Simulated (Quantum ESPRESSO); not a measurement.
# BaFeF4: parallel and opposed starts

Wanted: the moments of BaFeF4 and the energy of each order that was tried.

Main program and level: Quantum ESPRESSO 7.5; LDA; plane waves with GBRV 1.5 LDA potentials, no spin-orbit coupling.

### Step 1. Starting point

The structure is orthorhombic, space group Cmc2_1 (No. 36). The conventional cell has a = 4.240 Å, b = 14.873 Å, c = 5.834 Å, α = 90.00°, β = 90.00°, γ = 90.00°. Ba has 10 F at 2.63 to 3.36 Å nearest. Nearest to Fe lie 6 F at 2.00 to 2.12 Å. Nearest to F lie 2 Fe at 2.12 Å and 2 Ba at 2.84 to 3.36 Å. Nearest to F lie 1 Fe at 2.03 Å and 3 Ba at 2.63 to 3.01 Å. Nearest to F lie 1 Fe at 2.03 Å and 3 Ba at 2.64 to 2.71 Å. Nearest to F lie 2 Fe at 2.00 to 2.12 Å and 2 Ba at 2.86 Å. Farther neighbours and most contacts between anions are not listed.

The cell comes from the Crystallography Open Database.

### Step 2. Run 1, typed as ferro ++

The signs are those of the starting moments on the seeded atoms, the atoms that are given a moment.

Input file pw.in:

```
&CONTROL
  calculation = 'scf'
  prefix = 'pwscf'
  outdir = './tmp'
  pseudo_dir = './pseudo'
  disk_io = 'nowf'
/
&SYSTEM
  ibrav = 0
  celldm(1) = 8
  nat = 12
  ntyp = 3
  ecutwfc = 40
  ecutrho = 280
  nbnd = 74
  occupations = 'smearing'
  smearing = 'fd'
  degauss = 0.00367493
  nspin = 2
  starting_magnetization(1) = 0
  starting_magnetization(2) = 0.25
  starting_magnetization(3) = 0
/
&ELECTRONS
  conv_thr = 2.4d-08
  electron_maxstep = 150
  mixing_beta = 0.3
/
ATOMIC_SPECIES
Ba    137.3270 ba_lda_v1.uspp.F.UPF
Fe     55.8450 fe_lda_v1.5.uspp.F.UPF
F      18.9984 f_lda_v1.4.uspp.F.UPF
CELL_PARAMETERS alat
   0.5007774230258   -1.7566185407224    0.0000000000000
   0.5007774230258    1.7566185407224    0.0000000000000
   0.0000000000000    0.0000000000000    1.3780827763833
ATOMIC_POSITIONS crystal
Ba      0.1507600000    0.8492400000    0.9600000000
Ba      0.8492400000    0.1507600000    0.4600000000
Fe      0.5864700000    0.4135300000    0.5011600000
Fe      0.4135300000    0.5864700000    0.0011600000
F       0.0799000000    0.9201000000    0.5074000000
F       0.9201000000    0.0799000000    0.0074000000
F       0.6690000000    0.3310000000    0.2236000000
F       0.3310000000    0.6690000000    0.7236000000
F       0.6989000000    0.3011000000    0.6990000000
F       0.3011000000    0.6989000000    0.1990000000
F       0.4689000000    0.5311000000    0.3355000000
F       0.5311000000    0.4689000000    0.8355000000
K_POINTS automatic
6 6 6 0 0 0
```

Command:

```
$ OMP_NUM_THREADS=1 mpirun -n 4 pw.x -nk 4 -in pw.in > pw.out
```

The log of the run:

```text
Program PWSCF v.7.5 starts

     Message from routine setup:
     using ibrav=0 with symmetry is DISCOURAGED, use correct ibrav instead

     K-points division:     npool     =       4
     Subspace diagonalization in iterative solution of the eigenvalue problem:

     G-vector sticks info
     --------------------
     sticks:   dense  smooth     PW     G-vecs:    dense   smooth      PW
     Sum        2515    1437    461                98329    42401    7709

     Using Slab Decomposition

     bravais-lattice index     =            0
     lattice parameter (alat)  =       8.0000  a.u.
     unit-cell volume          =    1241.3592 (a.u.)^3
     number of atoms/cell      =           12
     number of atomic types    =            3
     number of electrons       =       108.00
     number of Kohn-Sham states=           74
     kinetic-energy cutoff     =      40.0000  Ry
     charge density cutoff     =     280.0000  Ry
     scf convergence threshold =      2.4E-08
     mixing beta               =       0.3000
     number of iterations used =            8  plain     mixing
     Exchange-correlation=  SLA  PZ   NOGX NOGC
                           (   1   1   0   0   0   0   0)

     celldm(1)=   8.000000  celldm(2)=   0.000000  celldm(3)=   0.000000
     celldm(4)=   0.000000  celldm(5)=   0.000000  celldm(6)=   0.000000

     crystal axes: (cart. coord. in units of alat)
               a(1) = (   0.500777  -1.756619   0.000000 )
               a(2) = (   0.500777   1.756619   0.000000 )
               a(3) = (   0.000000   0.000000   1.378083 )

     reciprocal axes: (cart. coord. in units 2 pi/alat)
               b(1) = (  0.998448 -0.284638  0.000000 )
               b(2) = (  0.998448  0.284638 -0.000000 )
               b(3) = ( -0.000000  0.000000  0.725646 )

     PseudoPot. # 1 for Ba read from file:
     ba_lda_v1.uspp.F.UPF
     Pseudo is Ultrasoft + core correction, Zval = 10.0
     Generated by new atomic code, or converted to UPF format
     Using radial grid of  907 points,  7 beta functions with:
                l(1) =   0
                l(2) =   0
                l(3) =   1
                l(4) =   1
                l(5) =   2
                l(6) =   2
                l(7) =   3
     Q(r) pseudized with  6 coefficients,  rinner =    1.700   1.700   1.700
                                                       1.700   1.700   1.700
                                                       1.700

     PseudoPot. # 2 for Fe read from file:
     fe_lda_v1.5.uspp.F.UPF
     Pseudo is Ultrasoft + core correction, Zval = 16.0
     Generated by new atomic code, or converted to UPF format
     Using radial grid of  861 points,  6 beta functions with:
                l(1) =   0
                l(2) =   0
                l(3) =   1
                l(4) =   1
                l(5) =   2
                l(6) =   2
     Q(r) pseudized with  8 coefficients,  rinner =    1.000   1.000   1.000
                                                       1.000   1.000

     PseudoPot. # 3 for F  read from file:
     f_lda_v1.4.uspp.F.UPF
     Pseudo is Ultrasoft, Zval =  7.0
     Generated by new atomic code, or converted to UPF format
     Using radial grid of  799 points,  4 beta functions with:
                l(1) =   0
                l(2) =   0
                l(3) =   1
                l(4) =   1
     Q(r) pseudized with  8 coefficients,  rinner =    0.950   0.950   0.950

     atomic species   valence    mass     pseudopotential
     Ba               10.00   137.32700     Ba( 1.00)
     Fe               16.00    55.84500     Fe( 1.00)
     F                 7.00    18.99840     F ( 1.00)

     Starting magnetic structure
     atomic species   magnetization
     Ba              0.000
     Fe              0.250
     F               0.000

      4 Sym. Ops. (no inversion) found ( 2 have fractional translation)

   Cartesian axes

     site n.     atom                  positions (alat units)
         1        Ba     tau(   1) = (   0.5007774   1.2269629   1.3229595  )
         2        Ba     tau(   2) = (   0.5007774  -1.2269629   0.6339181  )
         3        Fe     tau(   3) = (   0.5007774  -0.3037896   0.6906400  )
         4        Fe     tau(   4) = (   0.5007774   0.3037896   0.0015986  )
         5        F      tau(   5) = (   0.5007774   1.4759109   0.6992392  )
         6        F      tau(   6) = (   0.5007774  -1.4759109   0.0101978  )
         7        F      tau(   7) = (   0.5007774  -0.5937371   0.3081393  )
         8        F      tau(   8) = (   0.5007774   0.5937371   0.9971807  )
         9        F      tau(   9) = (   0.5007774  -0.6987829   0.9632799  )
        10        F      tau(  10) = (   0.5007774   0.6987829   0.2742385  )
        11        F      tau(  11) = (   0.5007774   0.1092617   0.4623468  )
        12        F      tau(  12) = (   0.5007774  -0.1092617   1.1513882  )

     number of k points=    52  Fermi-Dirac smearing, width (Ry)=  0.0037
                       cart. coord. in units 2pi/alat
        k(    1) = (   0.0000000   0.0000000   0.0000000), wk =   0.0046296
        k(    2) = (   0.0000000   0.0000000   0.1209410), wk =   0.0092593
        k(    3) = (   0.0000000   0.0000000   0.2418819), wk =   0.0092593
        k(    4) = (   0.0000000   0.0000000  -0.3628229), wk =   0.0046296
        k(    5) = (   0.1664079   0.0474396   0.0000000), wk =   0.0185185
        [... 47 further k-points ...]

     Dense  grid:    98329 G-vectors     FFT dimensions: (  80,  80,  60)

     Smooth grid:    42401 G-vectors     FFT dimensions: (  60,  60,  48)

     Check: negative core charge=   -0.000017
     Generating pointlists ...
     new r_m :   0.2566 (alat units)  2.0525 (a.u.) for type    1
     new r_m :   0.1947 (alat units)  1.5574 (a.u.) for type    2
     new r_m :   0.1947 (alat units)  1.5574 (a.u.) for type    3

     Initial potential from superposition of free atoms

     starting charge     105.9746, renormalised to     108.0000

     negative rho (up, down):  1.007E-01 1.007E-01
     Starting wfcs are   84 randomized atomic wfcs

     Self-consistent Calculation

     iteration #  1     ecut=    40.00 Ry     beta= 0.30
     Davidson diagonalization with overlap
     ethr =  1.00E-02,  avg # of iterations =  3.4

     Threshold (ethr) on eigenvalues was too large:
     Diagonalizing with lowered threshold

     Davidson diagonalization with overlap
     ethr =  5.65E-04,  avg # of iterations =  2.6

     negative rho (up, down):  9.758E-02 9.758E-02

     total energy              =   -1030.91837204 Ry
     estimated scf accuracy    <       0.60725682 Ry

     total magnetization       =     8.00 Bohr mag/cell
     absolute magnetization    =     8.00 Bohr mag/cell

     iteration #  2     ecut=    40.00 Ry     beta= 0.30
     Davidson diagonalization with overlap
     ethr =  5.62E-04,  avg # of iterations =  4.9

     negative rho (up, down):  9.544E-02 9.545E-02

     total energy              =   -1030.98598748 Ry
     estimated scf accuracy    <       0.09305559 Ry

     total magnetization       =     8.00 Bohr mag/cell
     absolute magnetization    =     8.00 Bohr mag/cell

     iteration #  3     ecut=    40.00 Ry     beta= 0.30
     Davidson diagonalization with overlap
     c_bands:  1 eigenvalues not converged
     ethr =  8.62E-05,  avg # of iterations =  8.8

     negative rho (up, down):  9.364E-02 9.365E-02

     total energy              =   -1030.98892723 Ry
     estimated scf accuracy    <       0.02851389 Ry

     total magnetization       =     8.00 Bohr mag/cell
     absolute magnetization    =     8.01 Bohr mag/cell

     [... further iterations left out ...]

     iteration #  8     ecut=    40.00 Ry     beta= 0.30
     Davidson diagonalization with overlap
     ethr =  8.12E-09,  avg # of iterations =  1.6

     negative rho (up, down):  9.214E-02 9.211E-02

     total energy              =   -1030.99060498 Ry
     estimated scf accuracy    <       0.00000191 Ry

     total magnetization       =     8.00 Bohr mag/cell
     absolute magnetization    =     8.03 Bohr mag/cell

     iteration #  9     ecut=    40.00 Ry     beta= 0.30
     Davidson diagonalization with overlap
     ethr =  1.77E-09,  avg # of iterations =  2.0

     negative rho (up, down):  9.214E-02 9.211E-02

     total energy              =   -1030.99060532 Ry
     estimated scf accuracy    <       0.00000024 Ry

     total magnetization       =     8.00 Bohr mag/cell
     absolute magnetization    =     8.03 Bohr mag/cell

     iteration # 10     ecut=    40.00 Ry     beta= 0.30
     Davidson diagonalization with overlap
     ethr =  2.26E-10,  avg # of iterations =  2.0

     negative rho (up, down):  9.214E-02 9.211E-02

     total energy              =   -1030.99060536 Ry
     estimated scf accuracy    <       0.00000005 Ry

     total magnetization       =     8.00 Bohr mag/cell
     absolute magnetization    =     8.03 Bohr mag/cell

     iteration # 11     ecut=    40.00 Ry     beta= 0.30
     Davidson diagonalization with overlap
     ethr =  4.66E-11,  avg # of iterations =  2.0

     negative rho (up, down):  9.215E-02 9.211E-02

     Magnetic moment per site  (integrated on atomic sphere of radius R)
     atom   1 (R=0.257)  charge=  6.2603  magn=  0.0004
     atom   2 (R=0.257)  charge=  6.2603  magn=  0.0004
     atom   3 (R=0.195)  charge= 13.1984  magn=  3.3377
     atom   4 (R=0.195)  charge= 13.1984  magn=  3.3377
     atom   5 (R=0.195)  charge=  6.4517  magn=  0.0896
     atom   6 (R=0.195)  charge=  6.4517  magn=  0.0896
     atom   7 (R=0.195)  charge=  6.4740  magn=  0.0542
     atom   8 (R=0.195)  charge=  6.4740  magn=  0.0542
     atom   9 (R=0.195)  charge=  6.4825  magn=  0.0505
     atom  10 (R=0.195)  charge=  6.4825  magn=  0.0505
     atom  11 (R=0.195)  charge=  6.4781  magn=  0.0901
     atom  12 (R=0.195)  charge=  6.4781  magn=  0.0901

     End of self-consistent calculation

     Number of k-points >= 100: set verbosity='high' to print the bands.

     the Fermi energy is     8.4566 ev

!    total energy              =   -1030.99060538 Ry
     estimated scf accuracy    <          4.4E-09 Ry
     smearing contrib. (-TS)   =      -0.00852531 Ry
     internal energy E=F+TS    =   -1030.98208007 Ry

     The total energy is F=E-TS. E is the sum of the following terms:
     one-electron contribution =    -649.78797385 Ry
     hartree contribution      =     379.52991253 Ry
     xc contribution           =    -186.65183544 Ry
     ewald contribution        =    -574.07218331 Ry

     total magnetization       =     8.00 Bohr mag/cell
     absolute magnetization    =     8.03 Bohr mag/cell

     convergence has been achieved in  11 iterations

=------------------------------------------------------------------------------=
   JOB DONE.
=------------------------------------------------------------------------------=
```

Wall time 4.6 min (4 MPI ranks of Arm Neoverse V2, shared host); peak memory 1.7 GiB; 18 min of CPU time.

Spin moment in the atom's sphere by atom:

```
atom  spin moment in the atom's sphere (μB)
 Ba1                                   0.00
 Ba2                                   0.00
 Fe3                                   3.34
 Fe4                                   3.34
  F5                                   0.09
  F6                                   0.09
  F7                                   0.05
  F8                                   0.05
  F9                                   0.05
 F10                                   0.05
 F11                                   0.09
 F12                                   0.09
```

Read from the output:

| Property | Result |
| --- | --- |
| smearing term TS | 0.1160 eV |
| magnetization | 8 μB |
| absolute magnetization | 8.033 μB |
| final state | ferromagnetic |

Spin density in the bc plane of the conventional cell at fractional x = 0.000, with atoms of Ba and Fe and F within 0.2 Å of it.

Ten even steps from '0' (0.0 e/Å³) to '9' (7.5 e/Å³), each cell a mean:
```
000000000000000000000002651000000000000000
000000000000000000000000110000000000000000
000000000000000000000000000000000000000000
000000000000000000000000000000000000000000
000000000000000000000000000000000000000000
000000000000000000000000000000000000000000
000000000000000013200000000000000000000000
000000000000000049610000000000000000000000
000000000000000037400000000000000000000000
000000000000000001000000000000000000000000
000000000000000000000000000000000000000000
000000000000000000000000000000000000000000
000000000000000000000000000000000000000000
000000000000000000000000000000000000000000
000000000000000000000001320000000000000000
000000000000000000000002981000000000000000
```
Columns run along b (14.9 Å), rows up along c (5.8 Å), edges of the conventional cell, whose origin can differ from the input's. Atoms in or near the plane, at fractional coordinates: Ba at (0.85, 0.96), Ba at (0.15, 0.46), Fe at (0.41, 0.50), Fe at (0.59, 0.00), F at (0.92, 0.51), F at (0.08, 0.01), F at (0.33, 0.22), F at (0.67, 0.72), F at (0.30, 0.70), F at (0.70, 0.20), F at (0.53, 0.34), F at (0.47, 0.84).

Valence density in the bc plane of the conventional cell at fractional x = 0.000, with atoms of Ba and Fe and F within 0.2 Å of it. It is the smooth field of the valence electrons, not physical close to the nuclei.

Values in e/Å³, 9 rows by 16 columns, each cell a mean:
```
 1  4  0  0  0  0  0  3  1 10  1  0  1  0  1  0
 0  0  0  0  1  1  1  8  1  0  2  1  0  1  1  0
 0  0  0  0  6  4  0  1  0  0  7  3  0  0  0  0
 0  0  1  0  2  1  5  1  0  0  1  0  0  0  3  1
 0  1  0  1  0  0 17  4  1  0  0  0  0  0  7  3
 0  1  1  1  0  1  2  1  7  1  0  0  0  0  1  0
 0  0  0  0  1  7  0  0  4  1  1  5  0  0  0  0
 0  1  0  0  1  4  0  0  0  1  2  6  0  0  0  0
 1  7  0  0  0  0  0  0  1 15  1  0  1  1  1  0
```
Columns run along b (14.9 Å), rows up along c (5.8 Å), edges of the conventional cell, whose origin can differ from the input's. Atoms in or near the plane, at fractional coordinates: Ba at (0.85, 0.96), Ba at (0.15, 0.46), Fe at (0.41, 0.50), Fe at (0.59, 0.00), F at (0.92, 0.51), F at (0.08, 0.01), F at (0.33, 0.22), F at (0.67, 0.72), F at (0.30, 0.70), F at (0.70, 0.20), F at (0.53, 0.34), F at (0.47, 0.84).

(Continued in part 2 of 2.)

[Logs and program files are shortened in this print: banners, set-up blocks, solver, clock and traceback lines can be left out without a mark of their own.]

[Logs are printed without paths, hosts, clocks, repeated set-up lines and the standing remarks that a program may print on its own settings, such as how far it seeks lower states.]

[Hosts, paths, dates, database ids (printed as entryN), source tags and the programs' standing remarks are cut or masked in the printed files.]

[Where a cell is said to come from a database of computed structures, the database is the Materials Project.]
